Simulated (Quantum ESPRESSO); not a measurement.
## NaMnCl3: which magnetic order is lowest

A self-consistent run ends on one state, which hangs on the start. Several orders of NaMnCl3 are started in Quantum ESPRESSO and their energies compared.

Program: Quantum ESPRESSO 7.5. Level of theory: PBE with U = 4 eV on Mn d (ortho-atomic projectors); plane waves with GBRV 1.5 PBE potentials, no spin-orbit coupling. Results are calculated unless marked as measured.

## (1) Starting point

It takes space group R-3 (No. 148, trigonal). The conventional cell has a = 6.591 Å, b = 6.591 Å, c = 18.627 Å, α = 90.00°, β = 90.00°, γ = 120.00°. Nearest to Na lie 6 Cl at 2.72 to 2.90 Å. Nearest to Mn lie 6 Cl at 2.52 to 2.59 Å. Nearest to Cl lie 2 Mn at 2.52 to 2.59 Å and 2 Na at 2.72 to 2.90 Å. Farther neighbours and most contacts between anions are not listed.

As a file:

```cif
data_structure
_symmetry_space_group_name_H-M 'R-3:H'
_symmetry_Int_Tables_number 148
_cell_length_a 6.5910
_cell_length_b 6.5910
_cell_length_c 18.6270
_cell_angle_alpha 90.000
_cell_angle_beta 90.000
_cell_angle_gamma 120.000
_cell_volume 700.77
loop_
_atom_site_label
_atom_site_type_symbol
_atom_site_symmetry_multiplicity
_atom_site_Wyckoff_symbol
_atom_site_fract_x
_atom_site_fract_y
_atom_site_fract_z
_atom_site_occupancy
Na1 Na 6 c 0.00000 0.00000 0.14490 1
Mn1 Mn 6 c 0.33333 0.66667 0.00737 1
Cl1 Cl 18 f 0.37130 0.01050 0.07770 1
```

The cell comes from the Crystallography Open Database.

## (2) Start 1: ferro ++

The signs are those of the starting moments on the seeded atoms, the atoms that are given a moment.

The input, pw.in:

```
&CONTROL
  calculation = 'scf'
  prefix = 'pwscf'
  outdir = './tmp'
  pseudo_dir = './pseudo'
  disk_io = 'nowf'
/
&SYSTEM
  ibrav = 0
  celldm(1) = 8
  nat = 10
  ntyp = 3
  ecutwfc = 40
  ecutrho = 280
  nbnd = 64
  occupations = 'smearing'
  smearing = 'fd'
  degauss = 0.00367493
  nspin = 2
  starting_magnetization(1) = 0
  starting_magnetization(2) = 0.3
  starting_magnetization(3) = 0
/
&ELECTRONS
  conv_thr = 2d-08
  electron_maxstep = 150
  mixing_beta = 0.3
/
ATOMIC_SPECIES
Na     22.9898 na_pbe_v1.5.uspp.F.UPF
Mn     54.9380 mn_pbe_v1.5.uspp.F.UPF
Cl     35.4500 cl_pbe_v1.4.uspp.F.UPF
CELL_PARAMETERS alat
   0.7784490554630    0.4494377717186    1.4666636884752
  -0.7784490554630    0.4494377717186    1.4666636884752
   0.0000000000000   -0.8988755434372    1.4666636884752
ATOMIC_POSITIONS crystal
Na      0.1449000000    0.1449000000    0.1449000000
Na      0.8551000000    0.8551000000    0.8551000000
Mn      0.3407000000    0.3407000000    0.3407000000
Mn      0.6593000000    0.6593000000    0.6593000000
Cl      0.4490000000    0.7169000000    0.0672000000
Cl      0.0672000000    0.4490000000    0.7169000000
Cl      0.7169000000    0.0672000000    0.4490000000
Cl      0.5510000000    0.2831000000    0.9328000000
Cl      0.9328000000    0.5510000000    0.2831000000
Cl      0.2831000000    0.9328000000    0.5510000000
K_POINTS automatic
4 4 4 0 0 0
HUBBARD {ortho-atomic}
U Mn-3d 4.0000
```

Launch:

```sh
OMP_NUM_THREADS=1 mpirun -n 4 pw.x -nk 4 -in pw.in > pw.out
```

Log:

```text
Program PWSCF v.7.5 starts

     Message from routine setup:
     using ibrav=0 with symmetry is DISCOURAGED, use correct ibrav instead

     K-points division:     npool     =       4
     Subspace diagonalization in iterative solution of the eigenvalue problem:

     G-vector sticks info
     --------------------
     sticks:   dense  smooth     PW     G-vecs:    dense   smooth      PW
     Sum        3409    1945    555               124791    53855    8311

     Using Slab Decomposition

     bravais-lattice index     =            0
     lattice parameter (alat)  =       8.0000  a.u.
     unit-cell volume          =    1576.3459 (a.u.)^3
     number of atoms/cell      =           10
     number of atomic types    =            3
     number of electrons       =        90.00
     number of Kohn-Sham states=           64
     kinetic-energy cutoff     =      40.0000  Ry
     charge density cutoff     =     280.0000  Ry
     scf convergence threshold =      2.0E-08
     mixing beta               =       0.3000
     number of iterations used =            8  plain     mixing
     Exchange-correlation=  SLA  PW   PBX  PBC
                           (   1   4   3   4   0   0   0)
     Hubbard projectors: ortho-atomic
     Hubbard parameters of DFT+U (Dudarev formulation) in eV:
     U(Mn-3d) =  4.0000

     Internal variables: lda_plus_u =T, lda_plus_u_kind = 0

     Internal variables: orbital_resolved =F, hub_pot_fix =F, apply_U = F

     celldm(1)=   8.000000  celldm(2)=   0.000000  celldm(3)=   0.000000
     celldm(4)=   0.000000  celldm(5)=   0.000000  celldm(6)=   0.000000

     crystal axes: (cart. coord. in units of alat)
               a(1) = (   0.778449   0.449438   1.466664 )
               a(2) = (  -0.778449   0.449438   1.466664 )
               a(3) = (   0.000000  -0.898876   1.466664 )

     reciprocal axes: (cart. coord. in units 2 pi/alat)
               b(1) = (  0.642303  0.370834  0.227273 )
               b(2) = ( -0.642303  0.370834  0.227273 )
               b(3) = ( -0.000000 -0.741667  0.227273 )

     PseudoPot. # 1 for Na read from file:
     na_pbe_v1.5.uspp.F.UPF
     Pseudo is Ultrasoft, Zval =  9.0
     Generated by new atomic code, or converted to UPF format
     Using radial grid of  819 points,  5 beta functions with:
                l(1) =   0
                l(2) =   0
                l(3) =   1
                l(4) =   1
                l(5) =   2
     Q(r) pseudized with  8 coefficients,  rinner =    1.250   1.250   1.250
                                                       1.250   1.250

     PseudoPot. # 2 for Mn read from file:
     mn_pbe_v1.5.uspp.F.UPF
     Pseudo is Ultrasoft + core correction, Zval = 15.0
     Generated by new atomic code, or converted to UPF format
     Using radial grid of  859 points,  6 beta functions with:
                l(1) =   0
                l(2) =   0
                l(3) =   1
                l(4) =   1
                l(5) =   2
                l(6) =   2
     Q(r) pseudized with  8 coefficients,  rinner =    0.950   0.950   0.950
                                                       0.950   0.950

     PseudoPot. # 3 for Cl read from file:
     cl_pbe_v1.4.uspp.F.UPF
     Pseudo is Ultrasoft + core correction, Zval =  7.0
     Generated by new atomic code, or converted to UPF format
     Using radial grid of  909 points,  6 beta functions with:
                l(1) =   0
                l(2) =   0
                l(3) =   1
                l(4) =   1
                l(5) =   2
                l(6) =   2
     Q(r) pseudized with  8 coefficients,  rinner =    1.300   1.300   1.300
                                                       1.300   1.300

     atomic species   valence    mass     pseudopotential
     Na                9.00    22.98980     Na( 1.00)
     Mn               15.00    54.93800     Mn( 1.00)
     Cl                7.00    35.45000     Cl( 1.00)

     Starting magnetic structure
     atomic species   magnetization
     Na              0.000
     Mn              0.300
     Cl              0.000

      6 Sym. Ops., with inversion, found

   Cartesian axes

     site n.     atom                  positions (alat units)
         1        Na     tau(   1) = (  -0.0000000  -0.0000000   0.6375587  )
         2        Na     tau(   2) = (  -0.0000000  -0.0000000   3.7624324  )
         3        Mn     tau(   3) = (  -0.0000000   0.0000000   1.4990770  )
         4        Mn     tau(   4) = (  -0.0000000   0.0000000   2.9009141  )
         5        Cl     tau(   5) = (  -0.2085465   0.4635951   1.8085430  )
         6        Cl     tau(   6) = (  -0.2972118  -0.4124041   1.8085430  )
         7        Cl     tau(   7) = (   0.5057584  -0.0511910   1.8085430  )
         8        Cl     tau(   8) = (   0.2085465  -0.4635951   2.5914481  )
         9        Cl     tau(   9) = (   0.2972118   0.4124041   2.5914481  )
        10        Cl     tau(  10) = (  -0.5057584   0.0511910   2.5914481  )

     number of k points=    14  Fermi-Dirac smearing, width (Ry)=  0.0037
                       cart. coord. in units 2pi/alat
        k(    1) = (   0.0000000   0.0000000   0.0000000), wk =   0.0156250
        k(    2) = (  -0.0000000  -0.1854168   0.0568183), wk =   0.0937500
        k(    3) = (   0.0000000   0.3708337  -0.1136366), wk =   0.0468750
        k(    4) = (  -0.1605757  -0.0927084   0.1136366), wk =   0.0937500
        k(    5) = (  -0.1605757   0.4635421  -0.0568183), wk =   0.0937500
        [... 9 further k-points ...]

     Dense  grid:   124791 G-vectors     FFT dimensions: (  75,  75,  75)

     Smooth grid:    53855 G-vectors     FFT dimensions: (  60,  60,  60)

     Check: negative core charge=   -0.000017
     Generating pointlists ...
     new r_m :   0.2649 (alat units)  2.1192 (a.u.) for type    1
     new r_m :   0.2455 (alat units)  1.9639 (a.u.) for type    2
     new r_m :   0.2455 (alat units)  1.9639 (a.u.) for type    3

     Initial potential from superposition of free atoms

     starting charge      88.9872, renormalised to      90.0000

     negative rho (up, down):  4.585E-02 4.620E-02

     STARTING HUBBARD OCCUPATIONS:

     =================== HUBBARD OCCUPATIONS ===================
     ------------------------ ATOM    3 ------------------------
     Tr[ns(  3)] (up, down, total) =   5.00000  0.00000  5.00000
     Atomic magnetic moment for atom   3 =   5.00000
     [... lines left out ...]
     ------------------------ ATOM    4 ------------------------
     Tr[ns(  4)] (up, down, total) =   5.00000  0.00000  5.00000
     Atomic magnetic moment for atom   4 =   5.00000
     [... lines left out ...]
     Number of occupied Hubbard levels =   10.0000

     Atomic wfc used for Hubbard projectors are orthogonalized

     Starting wfcs are   60 randomized atomic wfcs +    4 random wfcs

     Self-consistent Calculation

     iteration #  1     ecut=    40.00 Ry     beta= 0.30
     Davidson diagonalization with overlap
     ethr =  1.00E-02,  avg # of iterations =  5.9

     =================== HUBBARD OCCUPATIONS ===================
     ------------------------ ATOM    3 ------------------------
     Tr[ns(  3)] (up, down, total) =   4.97718  0.16988  5.14706
     Atomic magnetic moment for atom   3 =   4.80730
     [... lines left out ...]
     ------------------------ ATOM    4 ------------------------
     Tr[ns(  4)] (up, down, total) =   4.97718  0.16988  5.14706
     Atomic magnetic moment for atom   4 =   4.80730
     [... lines left out ...]
     Number of occupied Hubbard levels =   10.2941

     Threshold (ethr) on eigenvalues was too large:
     Diagonalizing with lowered threshold

     Davidson diagonalization with overlap
     ethr =  4.07E-04,  avg # of iterations =  5.0

     negative rho (up, down):  4.606E-02 4.618E-02

     total energy              =    -813.74195930 Ry
     estimated scf accuracy    <       0.36566594 Ry

     total magnetization       =    10.00 Bohr mag/cell
     absolute magnetization    =    10.00 Bohr mag/cell

     iteration #  2     ecut=    40.00 Ry     beta= 0.30
     Davidson diagonalization with overlap
     ethr =  4.06E-04,  avg # of iterations =  2.0

     negative rho (up, down):  4.570E-02 4.554E-02

     total energy              =    -813.77183698 Ry
     estimated scf accuracy    <       0.07459272 Ry

     total magnetization       =    10.00 Bohr mag/cell
     absolute magnetization    =    10.00 Bohr mag/cell

     iteration #  3     ecut=    40.00 Ry     beta= 0.30
     Davidson diagonalization with overlap
     ethr =  8.29E-05,  avg # of iterations =  8.1

     negative rho (up, down):  4.500E-02 4.462E-02

     total energy              =    -813.78756660 Ry
     estimated scf accuracy    <       0.01555574 Ry

     total magnetization       =    10.00 Bohr mag/cell
     absolute magnetization    =    10.01 Bohr mag/cell

     [... further iterations left out ...]

     iteration #  7     ecut=    40.00 Ry     beta= 0.30
     Davidson diagonalization with overlap
     ethr =  1.46E-08,  avg # of iterations =  4.3

     negative rho (up, down):  4.435E-02 4.388E-02

     total energy              =    -813.79080110 Ry
     estimated scf accuracy    <       0.00000320 Ry

     total magnetization       =    10.00 Bohr mag/cell
     absolute magnetization    =    10.02 Bohr mag/cell

     iteration #  8     ecut=    40.00 Ry     beta= 0.30
     Davidson diagonalization with overlap
     ethr =  3.56E-09,  avg # of iterations =  2.1

     negative rho (up, down):  4.434E-02 4.385E-02

     total energy              =    -813.79080308 Ry
     estimated scf accuracy    <       0.00000056 Ry

     total magnetization       =    10.00 Bohr mag/cell
     absolute magnetization    =    10.02 Bohr mag/cell

     iteration #  9     ecut=    40.00 Ry     beta= 0.30
     Davidson diagonalization with overlap
     ethr =  6.19E-10,  avg # of iterations =  2.4

     negative rho (up, down):  4.434E-02 4.384E-02

     total energy              =    -813.79080383 Ry
     estimated scf accuracy    <       0.00000009 Ry

     total magnetization       =    10.00 Bohr mag/cell
     absolute magnetization    =    10.02 Bohr mag/cell

     iteration # 10     ecut=    40.00 Ry     beta= 0.30
     Davidson diagonalization with overlap
     ethr =  1.00E-10,  avg # of iterations =  2.6

     negative rho (up, down):  4.434E-02 4.383E-02

     Magnetic moment per site  (integrated on atomic sphere of radius R)
     atom   1 (R=0.265)  charge=  8.0968  magn=  0.0036
     atom   2 (R=0.265)  charge=  8.0968  magn=  0.0036
     atom   3 (R=0.245)  charge= 12.9778  magn=  4.4861
     atom   4 (R=0.245)  charge= 12.9778  magn=  4.4861
     atom   5 (R=0.245)  charge=  5.5821  magn=  0.0396
     atom   6 (R=0.245)  charge=  5.5821  magn=  0.0396
     atom   7 (R=0.245)  charge=  5.5821  magn=  0.0396
     atom   8 (R=0.245)  charge=  5.5821  magn=  0.0396
     atom   9 (R=0.245)  charge=  5.5821  magn=  0.0396
     atom  10 (R=0.245)  charge=  5.5821  magn=  0.0396

     End of self-consistent calculation

     =================== HUBBARD OCCUPATIONS ===================
     ------------------------ ATOM    3 ------------------------
     Tr[ns(  3)] (up, down, total) =   4.98652  0.23095  5.21747
     Atomic magnetic moment for atom   3 =   4.75556
     [... lines left out ...]
     ------------------------ ATOM    4 ------------------------
     Tr[ns(  4)] (up, down, total) =   4.98652  0.23095  5.21747
     Atomic magnetic moment for atom   4 =   4.75556
     [... lines left out ...]
     Number of occupied Hubbard levels =   10.4349

     [... lines left out ...]
     the Fermi energy is     5.1411 ev

!    total energy              =    -813.79080432 Ry
     estimated scf accuracy    <          6.9E-09 Ry
     smearing contrib. (-TS)   =       0.00000000 Ry
     internal energy E=F+TS    =    -813.79080432 Ry

     The total energy is F=E-TS. E is the sum of the following terms:
     one-electron contribution =    -557.44213195 Ry
     hartree contribution      =     303.53313108 Ry
     xc contribution           =    -139.18696844 Ry
     ewald contribution        =    -420.76197905 Ry
     Hubbard energy            =       0.06714404 Ry

     total magnetization       =    10.00 Bohr mag/cell
     absolute magnetization    =    10.02 Bohr mag/cell

     convergence has been achieved in  10 iterations

=------------------------------------------------------------------------------=
   JOB DONE.
=------------------------------------------------------------------------------=
```

It took 82 s on 4 MPI ranks of Intel Xeon Platinum 8488C (Sapphire Rapids), shared host; peak memory 1.2 GiB; 5.5 min of CPU time.

Spin moment in the atom's sphere by atom:

```csv
atom,spin moment in the atom's sphere (μB)
Na1,0.00
Na2,0.00
Mn3,4.49
Mn4,4.49
Cl5,0.04
Cl6,0.04
Cl7,0.04
Cl8,0.04
Cl9,0.04
Cl10,0.04
```

Read from the output:

* smearing term TS: 0 eV
* magnetization: 10 μB
* absolute magnetization: 10.02 μB
* final state: ferromagnetic

Spin density in the ac plane of the conventional cell at fractional y = 0.000, with atoms of Na and Mn and Cl within 0.2 Å of it.

Values in e/Å³, 13 rows by 16 columns, each cell a mean:
```
0.0 0.0 0.0 0.0 0.0 0.0 0.0 0.0 0.0 0.0 0.0 0.0 0.0 0.0 0.0 0.0
0.0 0.0 0.0 0.0 0.0 0.0 0.0 0.0 0.0 0.0 0.0 0.0 0.0 0.0 0.0 0.0
0.0 0.0 0.0 0.0 0.0 0.0 0.0 0.0 0.0 0.0 0.0 0.0 0.0 0.0 0.0 0.0
0.2 0.1 0.0 0.0 0.0 0.0 0.0 0.0 0.0 0.0 0.0 0.0 0.0 0.0 0.1 0.2
3.7 1.2 0.2 0.0 0.0 0.0 0.0 0.0 0.0 0.0 0.0 0.0 0.0 0.1 0.6 2.8
0.0 0.0 0.0 0.0 0.0 0.0 0.0 0.0 0.0 0.0 0.0 0.0 0.0 0.0 0.0 0.0
0.0 0.0 0.0 0.0 0.0 0.0 0.0 0.0 0.0 0.0 0.0 0.0 0.0 0.0 0.0 0.0
0.1 0.0 0.0 0.0 0.0 0.0 0.0 0.0 0.0 0.0 0.0 0.0 0.0 0.0 0.0 0.1
3.8 1.3 0.2 0.0 0.0 0.0 0.0 0.0 0.0 0.0 0.0 0.0 0.0 0.1 0.6 2.9
0.1 0.1 0.0 0.0 0.0 0.0 0.0 0.0 0.0 0.0 0.0 0.0 0.0 0.0 0.0 0.1
0.0 0.0 0.0 0.0 0.0 0.0 0.0 0.0 0.0 0.0 0.0 0.0 0.0 0.0 0.0 0.0
0.0 0.0 0.0 0.0 0.0 0.0 0.0 0.0 0.0 0.0 0.0 0.0 0.0 0.0 0.0 0.0
0.0 0.0 0.0 0.0 0.0 0.0 0.0 0.0 0.0 0.0 0.0 0.0 0.0 0.0 0.0 0.0
```
Columns run along a (6.6 Å), rows up along c (18.6 Å), edges of the conventional cell, whose origin can differ from the input's. Atoms in or near the plane, at fractional coordinates: Na at (0.00, 0.14), Na at (0.00, 0.86), Mn at (0.00, 0.34), Mn at (0.00, 0.66), Cl at (0.37, 0.08), Cl at (0.32, 0.74), Cl at (0.63, 0.92), Cl at (0.68, 0.26).

Valence density in the ac plane of the conventional cell at fractional y = 0.000, with atoms of Na and Mn and Cl within 0.2 Å of it. It is the smooth field of the valence electrons, not physical close to the nuclei.

Values in e/Å³, 13 rows by 16 columns, each cell a mean:
```
 0  0  0  0  0  0  0  0  1  1  1  1  0  0  0  0
10  2  0  0  0  0  0  0  1  1  1  1  0  0  1  6
 2  0  0  0  1  1  0  0  0  0  0  0  0  0  0  1
 1  0  0  1  1  1  1  0  0  0  0  0  0  0  0  0
10  4  0  0  0  0  0  0  0  0  1  1  0  0  1  9
 0  0  0  0  0  0  0  0  0  1  1  1  1  0  0  0
 0  0  0  0  0  0  0  0  0  0  0  0  0  0  0  0
 0  0  0  1  1  1  1  1  0  0  0  0  0  0  0  0
11  4  0  0  0  0  0  0  0  0  0  0  0  0  2  9
 0  0  0  0  0  0  0  0  0  1  1  1  1  1  0  0
 4  1  0  0  0  0  0  0  0  0  0  0  0  0  0  3
 7  1  0  0  1  1  1  1  0  0  0  0  0  0  0  5
 0  0  0  0  1  1  1  1  0  0  0  0  0  0  0  0
```
Columns run along a (6.6 Å), rows up along c (18.6 Å), edges of the conventional cell, whose origin can differ from the input's. Atoms in or near the plane, at fractional coordinates: Na at (0.00, 0.14), Na at (0.00, 0.86), Mn at (0.00, 0.34), Mn at (0.00, 0.66), Cl at (0.37, 0.08), Cl at (0.32, 0.74), Cl at (0.63, 0.92), Cl at (0.68, 0.26).

(Continued in part 2 of 2.)

[Logs and program files are shortened in this print: banners, set-up blocks, solver, clock and traceback lines can be left out without a mark of their own.]

[Logs are printed without paths, hosts, clocks, repeated set-up lines and the standing remarks that a program may print on its own settings, such as how far it seeks lower states.]

[Hosts, paths, dates, database ids (printed as entryN), source tags and the programs' standing remarks are cut or masked in the printed files.]

[Where a cell is said to come from a database of computed structures, the database is the Materials Project.]
